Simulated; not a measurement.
# EuGe3Pt: Hubbard U from linear response

Aim: a Hubbard U for Eu in EuGe3Pt from linear response.

Main program and level: unnamed code; functionals named at each step; plane waves, collinear spin, no spin–orbit coupling.

### Step 1. The structure

It takes space group I4mm (No. 107, tetragonal). The conventional cell has a = 4.463 Å, b = 4.463 Å, c = 10.062 Å, α = 90.00°, β = 90.00°, γ = 90.00°. Nearest to Eu lie 12 Ge at 3.30 to 3.41 Å and 5 Pt at 3.49 to 3.55 Å. Nearest to Ge lie 1 Pt at 2.45 Å and 4 Ge at 2.68 Å and 4 Eu at 3.30 Å. Ge has 2 Pt at 2.49 Å and 6 Ge at 2.68 to 3.16 Å and 4 Eu at 3.31 to 3.41 Å nearest. Nearest to Pt lie 5 Ge at 2.45 to 2.49 Å and 5 Eu at 3.49 to 3.55 Å. Farther neighbours are not listed.

### Step 2. The magnetic state

The response depends on the magnetic state, so a state is chosen first, with a typed U.

One start converged, under PBE with U = 6.12 eV on Eu f.

input.yaml reads:

```yaml
crystal:
  lattice:
    - [-2.23165, 2.23165, 5.03125]
    - [2.23165, -2.23165, 5.03125]
    - [2.23165, 2.23165, -5.03125]
  atoms:
    - { symbol: Eu, position: [0.0, 0.0, 0.0], spin: 7.0 }
    - { symbol: Ge, position: [0.4045, 0.4045, 0.0] }
    - { symbol: Ge, position: [0.75688, 0.25688, 0.5] }
    - { symbol: Ge, position: [0.25688, 0.75688, 0.5] }
    - { symbol: Pt, position: [0.64751, 0.64751, 0.0] }
magnetization:
  spin_polarized: true
kpoints:
  mp_grid: { grid: [12, 12, 12] }
hamiltonian:
  xc: pbe
  hubbard: { sites: [{ species: Eu, l: f, u_eff: 6.12 }] }
scf:
  occupations: { method: fermi_dirac, width: 0.1 }
output:
  eigenvalues: true
```

On the command line:

```console
$ dft run input.yaml --threads 2 --pin off --max-ram 5120MiB --backend cpu --events-out ev --progress --plain --runs-dir out
```

Numbers of over 12 decimals in the logs are rounded to 6 here.

Log:

```text
Eu: projections on atomic orbitals take those of the free atom [Kr 4d10] 4f7 5s2 5p6 5d0 6s2, of charge +0.00 (hamiltonian.pseudopotentials.projection_atoms); the dataset's partial waves leave at most 1.0e-3 of an orbital's norm unspanned inside its sphere
Ge: projections on atomic orbitals take those of the free atom [Ar] 3d10 4s2 4p2, of charge +0.00 (hamiltonian.pseudopotentials.projection_atoms); the dataset's partial waves leave at most 1.2e-6 of an orbital's norm unspanned inside its sphere
Pt: projections on atomic orbitals take those of the free atom [Kr 4d10 4f14] 5s2 5p6 5d9 6s1, of charge +0.00 (hamiltonian.pseudopotentials.projection_atoms); the dataset's partial waves leave at most 9.1e-5 of an orbital's norm unspanned inside its sphere
Engine: dft, aarch64-unknown-linux-gnu
Pseudopotentials: kind: paw
Pseudopotential: Eu, paw, valence charge 17, recommended cutoff 420 eV (normal), Eu.paw
Pseudopotential: Ge, paw, valence charge 14, recommended cutoff 420 eV (normal), Ge.paw
Pseudopotential: Pt, paw, valence charge 18, recommended cutoff 420 eV (normal), Pt.paw
Functional definition: PBE
  parameter kappa = 0.804
  parameter beta = 0.066725
  exchange = pbe_x(kappa = kappa, mu = beta*pi^2/3)
  correlation = pbe_c(beta = beta)
Crystal: 5 atoms, lattice volume = 100.228 Å³
Basis set: ecut = 420 eV, 1977 PW (Γ)
Bands: 52, of which v1, the nominal top of the filled ones, is band 39 counted from 1 (38 counted from 0)
Symmetry: 8 space group operations
Space group: I4mm (ITA 107), of the structure as read, at distance tolerance 4.6e-5 Å
[...]
Magnetization: 6.9883 μB (41.9941 up, 35.0059 down)
Absolute magnetization: 7.1588 μB (∫|ρ↑−ρ↓|, with the PAW one-centre terms)
Spin contamination: 0.0887 ħ² per cell (⟨S²⟩ above its minimum at these occupations)
Per-site moments (μB) at R_I (Å): [(6.920792, 1.360874), (-0.010537, 1.008681), (-0.012801, 1.026407), (-0.012801, 1.026407), (-0.018653, 1.008681)]
Free energy (F): -34177.405141 eV
Harris-Foulkes:  -34177.405141 eV  (|F-HF|=6.18e-8)
Internal energy: -34177.354925 eV  (E = F + TS)
E sigma→0 (E₀):  -34177.380033 eV
Entropy (-TS):   -0.050216 eV (-10.043 meV/atom)
Fermi energy:    13.748727 eV
--- Per-component energies (eV) ---
  E_band       = -514.010171
  E_kinetic    = 1326.541191
  E_local      = -10372.358851  (includes V_loc(G=0)·N_el)
  E_nonlocal   = 1930.545983
  E_hartree    = 4387.472218
  E_xc         = -668.745746
  E_vxc        = -703.655885  (∫ρ·V_xc dr)
  E_hubbard    = 0.162324  (on-site DFT+U / exact-exchange correction)
  E_vhub       = -21.016683  (the Hubbard potential's part of the band-sum identity)
  E_paw        = -21902.069859  (= ΣΔE_a)
  E_vpaw       = -1449.005564  (= ΣTr[D̂ρ^β])
  E_aug_tail   = 0.001136  (compensation charges beyond the density's cutoff)
  E_ewald      = -8878.903322
  E_smearing   = -0.050216  (= −TS)
  E_closure    = -0.000000  (closes the sum)
  Σ components = -34177.405141   (vs F -34177.405141, Δ=0.00e0)
--- Band table (eV; the first three rows and the last of 326) ---
  k-point 0 ↑: bands = [... 35 lower, 11.6270, 11.6991, 11.7637, 11.7646, 11.7646, 11.7729, 14.2188, 14.2188, ... 9 higher]
  k-point 1 ↑: bands = [... 35 lower, 11.6313, 11.6449, 11.7100, 11.7378, 12.0284, 12.0651, 13.4331, 13.5900, ... 9 higher]
  k-point 2 ↑: bands = [... 35 lower, 11.6282, 11.6505, 11.6971, 11.7415, 12.2220, 12.4237, 12.5544, 13.1982, ... 9 higher]
  k-point 162 ↓: bands = [... 35 lower, 15.6084, 15.7995, 15.9434, 16.2691, 16.7542, 16.7542, 17.0249, 17.8561, ... 9 higher]
Occupation matrices written to <dir>
[key lines of the parts left out:]
SCF converged after 16 iterations (8 of them in the search for the orbital order of the open f shells)
```

The job ended after 4.2 min (2 threads of Arm Neoverse V1, shared host; peak memory 1.7 GiB).

Reading the cycles: dr2 is the Hartree energy of the density residual (eV), the measure of convergence; HF is the Harris–Foulkes estimate of the energy, which meets the free energy F at convergence.

Spin moment in the sphere by atom:

| atom | spin moment in the sphere (μB) |
| --- | --- |
| Eu1 | 6.92 |
| Ge2 | -0.01 |
| Ge3 | -0.01 |
| Ge4 | -0.01 |
| Pt5 | -0.02 |

### Step 3. PBE

A run without U, to see what the plain functional makes of this start.

Changes to input.yaml since step 2:

```diff
@@ -6,3 +6,3 @@
   atoms:
-    - { symbol: Eu, position: [0.0, 0.0, 0.0], spin: 7.0 }
+    - { symbol: Eu, position: [0.0, 0.0, 0.0], spin: 7.6 }
     - { symbol: Ge, position: [0.4045, 0.4045, 0.0] }
@@ -14,6 +14,5 @@
 kpoints:
-  mp_grid: { grid: [12, 12, 12] }
+  mp_grid: { grid: [13, 13, 13] }
 hamiltonian:
   xc: pbe
-  hubbard: { sites: [{ species: Eu, l: f, u_eff: 6.12 }] }
 scf:
```

Log:

```text
Warning: where an SCF of this run starts from atoms to list the orders of its open shells, Eu (site 0, from 0) starts with 6.32 μB on its 4f shell and 0.68 μB on its 5d shell, in the place of the 7.60 μB that the deck gives it: its open shells can hold no more by Hund's first rule. To start from spheres of the given moment, type scf.initial_density.shell_occupations: []
[...]
Crystal: 5 atoms, lattice volume = 100.228 Å³
Basis set: ecut = 420 eV, 1977 PW (Γ)
Bands: 51, of which v1, the nominal top of the filled ones, is band 39 counted from 1 (38 counted from 0)
Symmetry: 8 space group operations
[...]
k-points: 196 of 2197 (time reversal used)
[...]
Starting moments: Σ|m| = 7.6 μB on 1 of 5 sites
[...]
SCF iter   1: F=—  HF=-34177.665114 eV  |F-HF|=—  |Δ(HF+E_count)|=         —  Δρ=3.88e-2 (↑3.88e-2 ↓3.12e-2)  dr2=4.70e0  dr2_m=3.18e-1  M=6.628 μB ∫|m|=6.850 μB  β_m=0.30  ethr=3.10e-3  ⟨swp⟩=6.6  Hψ=67582  notcnv=0
[...]
SCF iter  13: F=-34177.786889 eV  HF=-34177.786889 eV  |F-HF|=1.14e-8  |Δ(HF+E_count)|=  7.93e-10  Δρ=2.17e-6 (↑2.17e-6 ↓8.97e-7)  dr2=1.05e-8  dr2_m=8.14e-10  M=6.762 μB ∫|m|=6.962 μB  ethr=2.95e-11  ⟨swp⟩=7.8  Hψ=72622  notcnv=0
SCF 1 converged in 13 iterations: F = -34177.786889 eV  dr2 = 1.05e-8
[...]
SCF converged after 13 iterations
Magnetization: 6.7625 μB (41.8812 up, 35.1188 down)
Absolute magnetization: 6.9622 μB (∫|ρ↑−ρ↓|, with the PAW one-centre terms)
[...]
Per-site moments (μB) at R_I (Å): [(6.727333, 1.360874), (-0.011742, 1.008681), (-0.014882, 1.026407), (-0.014882, 1.026407), (-0.018321, 1.008681)]
Free energy (F): -34177.786889 eV
[...]
Internal energy: -34177.685400 eV  (E = F + TS)
E sigma→0 (E₀):  -34177.736144 eV
Entropy (-TS):   -0.101489 eV (-20.298 meV/atom)
Fermi energy:    13.901976 eV
[...]
--- Band table (eV; the first three rows and the last of 392) ---
  k-point 0 ↑: bands = [... 35 lower, 13.1900, 13.4124, 13.4124, 13.4343, 13.4690, 13.4787, 14.3814, 14.3814, ... 8 higher]
  k-point 1 ↑: bands = [... 35 lower, 13.1191, 13.4096, 13.4107, 13.4407, 13.4702, 13.4836, 13.8249, 13.8651, ... 8 higher]
  k-point 2 ↑: bands = [... 35 lower, 12.9358, 13.4022, 13.4089, 13.4494, 13.4566, 13.4877, 13.5453, 13.6303, ... 8 higher]
  k-point 195 ↓: bands = [... 35 lower, 15.5520, 15.7420, 15.9576, 16.2305, 16.4955, 16.5828, 17.1942, 17.4704, ... 8 higher]
```

It took 2.9 min on 2 threads; peak memory 1.4 GiB; 5.7 min of CPU time.

This step gave:

```yaml
magnetization: 6.762 μB
final_state: ferromagnetic
largest_moment: 6.727 μB
```

### Step 4. PBE, one cell

The cheapest recipe shifts the site in the one cell.

Changes to input.yaml since step 3:

```diff
@@ -14,5 +14,6 @@
 kpoints:
-  mp_grid: { grid: [13, 13, 13] }
+  mp_grid: { grid: [9, 9, 9] }
 hamiltonian:
   xc: pbe
+  hubbard: { sites: [{ species: Eu, l: f, u_eff: linear-response }] }
 scf:
```

Log:

```text
[...]
davidson cushion auto → off  (block headroom 8 ≥ Hubbard manifold empty extent 4; pin scf.eigensolver.cushion to override)
LR-U cycle 1: input U_eff = [0.000] eV
Crystal: 5 atoms, lattice volume = 100.228 Å³
Basis set: ecut = 420 eV, 1977 PW (Γ)
Bands: 51, of which v1, the nominal top of the filled ones, is band 39 counted from 1 (38 counted from 0)
Symmetry: 8 space group operations
[...]
k-points: 75 of 729 (time reversal used)
[...]
Starting moments: Σ|m| = 7.6 μB on 1 of 5 sites
[...]
SCF iter   8: F=—  HF=-34177.639375 eV  |F-HF|=—  |Δ(HF+E_count)|=   1.70e-1  Δρ=1.06e-2 (↑1.06e-2 ↓9.54e-4)  dr2=1.27e-1  dr2_m=2.69e-2  M=6.643 μB ∫|m|=6.868 μB  β_m=0.30  ethr=8.44e-5  ⟨swp⟩=3.0  Hψ=15309  notcnv=0
[...]
spin-set hold released at iteration 8 (site moments contracting): the magnetisation degrees of freedom join the quasi-Newton model from the next iteration; the mixer history was flushed
SCF iter   9: F=—  HF=-34177.731585 eV  |F-HF|=—  |Δ(HF+E_count)|=   9.22e-2  Δρ=1.46e-2 (↑1.46e-2 ↓1.36e-3)  dr2=2.27e-1  dr2_m=4.70e-2  M=6.867 μB ∫|m|=7.072 μB  β_m=0.21  ethr=8.44e-5  ⟨swp⟩=3.7  Hψ=17058  notcnv=0  recentre
[...]
SCF iter  13: F=—  HF=-34177.790002 eV  |F-HF|=—  |Δ(HF+E_count)|=   8.26e-5  Δρ=1.74e-4 (↑1.74e-4 ↓3.86e-5)  dr2=4.01e-5  dr2_m=7.63e-6  M=6.748 μB ∫|m|=6.964 μB  β_m=0.79  ethr=6.49e-8  ⟨swp⟩=4.1  Hψ=28518  notcnv=0
eigensolver tolerance schedule: the retry pair's looser diagonalisation over-reported the residual by 0.25 of it (diagonalisation noise at 0.25 of the residual, at the tolerance the schedule requests for it); recorded, not acted on — ethr = c·dr2/N_el stays at c = 1.0e-1
SCF iter  14: F=—  HF=-34177.790000 eV  |F-HF|=—  |Δ(HF+E_count)|=   1.68e-6  Δρ=1.17e-4 (↑1.17e-4 ↓1.83e-5)  dr2=1.65e-5  dr2_m=3.00e-6  M=6.751 μB ∫|m|=6.967 μB  β_m=0.90  ethr=5.21e-8  ⟨swp⟩=2.5  Hψ=14031  notcnv=0
[...]
SCF iter  23: F=-34177.790000 eV  HF=-34177.790000 eV  |F-HF|=7.28e-12  |Δ(HF+E_count)|=    0.00e0  Δρ=1.53e-8 (↑1.53e-8 ↓1.23e-8)  dr2=9.84e-13  dr2_m=1.79e-14  M=6.750 μB ∫|m|=6.966 μB  ethr=1.81e-12 (applied; sched 1.00e-12)  ⟨swp⟩=2.0  Hψ=13526  notcnv=0
SCF 1 converged in 23 iterations: F = -34177.790000 eV  dr2 = 9.84e-13
[...]
Starting moments: Σ|m| = 7.6 μB on 1 of 5 sites; this step starts from the density that it was given
[...]
SCF 2 converged in 11 iterations: F = -34177.705066 eV  dr2 = 4.40e-13
LR-U cycle 1: largest |computed − input| of the U and V asked for = 6.2363 eV
LR-U result after 1 cycle(s), on one cell, whose images are shifted too, at d_alpha = 0.0125 eV:
  orbit [0]: n₀ = 6.7955, χ₀ = -0.6319 eV⁻¹, χ = -0.1279 eV⁻¹, U = 6.236 eV (written back: yes)
Signs of the perturbation — each orbit's converged response is one sign's alone; on orbit [0], the minus sign is not solved: the plus sign's trace and free energy read its response alike
[...]
spin-set hold released at iteration 10 (settled: charge residual and site-moment steps within their bounds): the magnetisation degrees of freedom join the quasi-Newton model from the next iteration; the mixer history was flushed
[...]
SCF 3 converged in 15 iterations: F = -34177.401886 eV  dr2 = 5.25e-8
SCF converged after 15 iterations
Magnetization: 6.9851 μB (41.9926 up, 35.0074 down)
Absolute magnetization: 7.1618 μB (∫|ρ↑−ρ↓|, with the PAW one-centre terms)
[...]
Per-site moments (μB) at R_I (Å): [(6.921607, 1.360874), (-0.010565, 1.008681), (-0.013694, 1.026407), (-0.013694, 1.026407), (-0.019013, 1.008681)]
Free energy (F): -34177.401886 eV
[...]
Internal energy: -34177.347212 eV  (E = F + TS)
E sigma→0 (E₀):  -34177.374549 eV
Entropy (-TS):   -0.054674 eV (-10.935 meV/atom)
Fermi energy:    13.736002 eV
[...]
--- Band table (eV; the first three rows and the last of 150) ---
  k-point 0 ↑: bands = [... 35 lower, 11.5795, 11.6489, 11.7163, 11.7261, 11.7606, 11.7606, 14.2161, 14.2161, ... 8 higher]
  k-point 1 ↑: bands = [... 35 lower, 11.5812, 11.5945, 11.6619, 11.6907, 12.1467, 12.1902, 13.0874, 13.3563, ... 8 higher]
  k-point 2 ↑: bands = [... 35 lower, 11.5726, 11.6113, 11.6473, 11.6955, 11.9564, 12.1346, 12.3924, 13.7929, ... 8 higher]
  k-point 74 ↓: bands = [... 35 lower, 15.7166, 15.7332, 15.9825, 16.4017, 16.4202, 16.5511, 17.7688, 17.7842, ... 8 higher]
Occupation matrices written to <dir>
```

The job ended after 4.3 min (2 threads; peak memory 1.1 GiB).

Site by site:

| site | electrons | χ₀ (1/eV) | χ (1/eV) | U (eV) |
| --- | --- | --- | --- | --- |
| Eu1 | 6.795 | -0.6319 | -0.1279 | 6.24 |

For Eu1 the on-site elements alone give 1/χ₀ − 1/χ = 6.24 eV, the inverses of the full matrices 6.24 eV, and the program reports 6.24 eV. The state, moments and gap printed next belong to the closing SCF at this U.

Numbers from this step:

| Item | Value |
| --- | --- |
| magnetization | 6.985 μB |
| final state | ferromagnetic |
| largest moment | 6.922 μB |

U on Eu is 6.24 eV. All images of the site are shifted together here, so the value is not converged.

### Step 5. PBE, q-mesh 2×2×2

A mesh of wavevectors stands for a supercell in which the shifted site is farther from its images.

Changes to input.yaml since step 4:

```diff
@@ -14,6 +14,8 @@
 kpoints:
-  mp_grid: { grid: [9, 9, 9] }
+  mp_grid: { grid: [10, 10, 10] }
 hamiltonian:
   xc: pbe
-  hubbard: { sites: [{ species: Eu, l: f, u_eff: linear-response }] }
+  hubbard:
+    sites: [{ species: Eu, l: f, u_eff: linear-response }]
+    lr: { qmesh: [2, 2, 2] }
 scf:
```

Log:

```text
Eu: projections on atomic orbitals take those of the free atom [Kr 4d10] 4f7 5s2 5p6 5d0 6s2, of charge +0.00 (hamiltonian.pseudopotentials.projection_atoms); the dataset's partial waves leave at most 1.0e-3 of an orbital's norm unspanned inside its sphere
Ge: projections on atomic orbitals take those of the free atom [Ar] 3d10 4s2 4p2, of charge +0.00 (hamiltonian.pseudopotentials.projection_atoms); the dataset's partial waves leave at most 1.2e-6 of an orbital's norm unspanned inside its sphere
Pt: projections on atomic orbitals take those of the free atom [Kr 4d10 4f14] 5s2 5p6 5d9 6s1, of charge +0.00 (hamiltonian.pseudopotentials.projection_atoms); the dataset's partial waves leave at most 9.1e-5 of an orbital's norm unspanned inside its sphere
Engine: dft, aarch64-unknown-linux-gnu
Pseudopotentials: kind: paw
Pseudopotential: Eu, paw, valence charge 17, recommended cutoff 420 eV (normal), Eu.paw
Pseudopotential: Ge, paw, valence charge 14, recommended cutoff 420 eV (normal), Ge.paw
Pseudopotential: Pt, paw, valence charge 18, recommended cutoff 420 eV (normal), Pt.paw
Functional definition: PBE
  parameter kappa = 0.804
  parameter beta = 0.066725
  exchange = pbe_x(kappa = kappa, mu = beta*pi^2/3)
  correlation = pbe_c(beta = beta)
davidson cushion auto → off  (block headroom 8 ≥ Hubbard manifold empty extent 4; pin scf.eigensolver.cushion to override)
LR-U cycle 1: input U_eff = [0.000] eV
Crystal: 5 atoms, lattice volume = 100.228 Å³
Basis set: ecut = 420 eV, 1977 PW (Γ)
Bands: 51, of which v1, the nominal top of the filled ones, is band 39 counted from 1 (38 counted from 0)
Symmetry: 8 space group operations
Space group: I4mm (ITA 107), of the structure as read, at distance tolerance 4.6e-5 Å
[...]
SCF iter  18: F=—  HF=-34177.790460 eV  |F-HF|=—  |Δ(HF+E_count)|=   7.92e-9  Δρ=1.25e-6 (↑1.25e-6 ↓6.17e-7)  dr2=4.16e-9  dr2_m=2.03e-10  M=6.765 μB ∫|m|=6.962 μB  β_m=0.76  ethr=2.74e-10  ⟨swp⟩=2.3  Hψ=18462  notcnv=0
SCF iter  19: F=—  HF=-34177.790460 eV  |F-HF|=—  |Δ(HF+E_count)|=   1.53e-9  Δρ=8.32e-7 (↑8.32e-7 ↓2.35e-7)  dr2=7.06e-10  dr2_m=1.71e-10  M=6.765 μB ∫|m|=6.962 μB  β_m=0.76  ethr=5.41e-12  ⟨swp⟩=4.5  Hψ=27519  notcnv=0
SCF iter  20: F=—  HF=-34177.790460 eV  |F-HF|=—  |Δ(HF+E_count)|=  3.64e-11  Δρ=3.69e-7 (↑3.69e-7 ↓1.06e-7)  dr2=1.78e-10  dr2_m=2.82e-11  M=6.765 μB ∫|m|=6.962 μB  β_m=0.74  ethr=1.93e-12 (applied; sched 1.00e-12)  ⟨swp⟩=3.0  Hψ=19471  notcnv=0
SCF iter  21: F=—  HF=-34177.790460 eV  |F-HF|=—  |Δ(HF+E_count)|=  2.18e-11  Δρ=7.93e-8 (↑7.93e-8 ↓3.34e-8)  dr2=1.11e-11  dr2_m=1.55e-12  M=6.765 μB ∫|m|=6.962 μB  β_m=0.78  ethr=1.81e-12 (applied; sched 1.00e-12)  ⟨swp⟩=2.0  Hψ=18402  notcnv=0
SCF iter  22: F=-34177.790460 eV  HF=-34177.790460 eV  |F-HF|=2.18e-11  |Δ(HF+E_count)|=  2.18e-11  Δρ=1.93e-8 (↑1.93e-8 ↓1.89e-8)  dr2=2.43e-12  dr2_m=2.39e-14  M=6.765 μB ∫|m|=6.962 μB  ethr=1.81e-12 (applied; sched 1.00e-12)  ⟨swp⟩=2.0  Hψ=18401  notcnv=0
SCF 1 converged in 22 iterations: F = -34177.790460 eV  dr2 = 2.43e-12
[...]
LR-U reference ψ shed before the perturbed-orbit SCFs — 0.30 GiB of wavefunction and exchange-operator storage released
NSCF: frozen V_eff on 102 k-points
NSCF: frozen V_eff on 564 k-points
DFPT response loops at q = (0, -0.5, 0) (fractional): preconditioner auto → Kerker (q_TF=auto, 2.611 Å⁻¹) (partly filled bands, converged f_vac=0.000); β = 1.00, the filter's whole step (`scf.mixing.beta` (0.30) is not read by the response loops under this deck's `scf.mixing.preconditioner`; to damp them name `kerker` or `kerker_dos`, under which they read `scf.mixing.beta`, and type it under 1.00, their step now; both keys bind the ground state too); Broyden in place of MSR1
NSCF: frozen V_eff on 342 k-points
DFPT response loops at q = (0, 0, -0.5) (fractional): mixed as the last ones told, above
```

It took 19 min on 2 threads; peak memory 3.6 GiB.

The run was stopped unfinished when the time set aside for it ran out, so what it printed is not taken as a result.

### Step 6. PBE, one cell

This input is changed on purpose, to see how the response run answers a poor choice.

Changes to input.yaml since step 5:

```diff
@@ -14,3 +14,3 @@
 kpoints:
-  mp_grid: { grid: [10, 10, 10] }
+  mp_grid: { grid: [12, 12, 12] }
 hamiltonian:
@@ -19,5 +19,6 @@
     sites: [{ species: Eu, l: f, u_eff: linear-response }]
-    lr: { qmesh: [2, 2, 2] }
+    lr: { max_cycles: 5 }
 scf:
   occupations: { method: fermi_dirac, width: 0.1 }
+  max_iter: 100
 output:
```

Log:

```text
Error: inconsistent input (hamiltonian.hubbard.lr, hamiltonian.hubbard.sites[].u_eff, hamiltonian.hubbard.v[].v): tol/max_cycles/mixing control the self-consistent fixed-point loop, which the one-shot `linear-response` keyword does not run (on `qmesh` it reads tol unless dr2_threshold is set) — spell `self-consistent` on the computed `u_eff:` / `v:` or unset them
```

It took 0.14 s on 2 threads; peak memory 0.092 GiB.

The program refused the input before any cycle.

The program's message: “Error: inconsistent input (hamiltonian.hubbard.lr, hamiltonian.hubbard.sites[].u_eff, hamiltonian.hubbard.v[].v): tol/max_cycles/mixing control the self-consistent fixed-point loop, which the one-shot …”

The fault put into the input: cycles asked of a one-shot U.

### Step 7. Side by side

3 further runs (PBE, shifted q-mesh 2×2×2, PBE, one cell, self-consistent and PBE, q-mesh 2×2×2, all-electron-atomic projectors) did not converge, ran out of time or were refused, and are not shown.

| run | k-mesh | state of the response | U(Eu) (eV) | largest moment at that U (μB) | CPU time |
| --- | --- | --- | --- | --- | --- |
| PBE | 13×13×13 | - | 0 | 6.73 | 5.7 min |
| PBE, one cell | 9×9×9 | chosen order | 6.24 | 6.92 | 8.4 min |

### Step 8. Outcome

| Quantity | Value |
| --- | --- |
| U(Eu) | 6.24 eV |

Linear response puts U for Eu in EuGe3Pt at 6.2 eV (PBE, one cell); no second recipe is at hand, so this account does not test its convergence. On one cell a shifted site acts on its own images, and only a mesh of wavevectors or a supercell can show how far that value is converged. The magnetic states on which the responses were measured: chosen order; 1 start finished among the 2 run to choose the order.

[Logs and program files are shortened in this print: banners, set-up blocks, solver, clock and traceback lines can be left out without a mark of their own.]

[Logs are printed without paths, hosts, clocks, repeated set-up lines and the standing remarks that a program may print on its own settings, such as how far it seeks lower states.]

[Hosts, paths, dates, database ids (printed as entryN), source tags and the programs' standing remarks are cut or masked in the printed files.]

[Where a cell is said to come from a database of computed structures, the database is the Materials Project.]
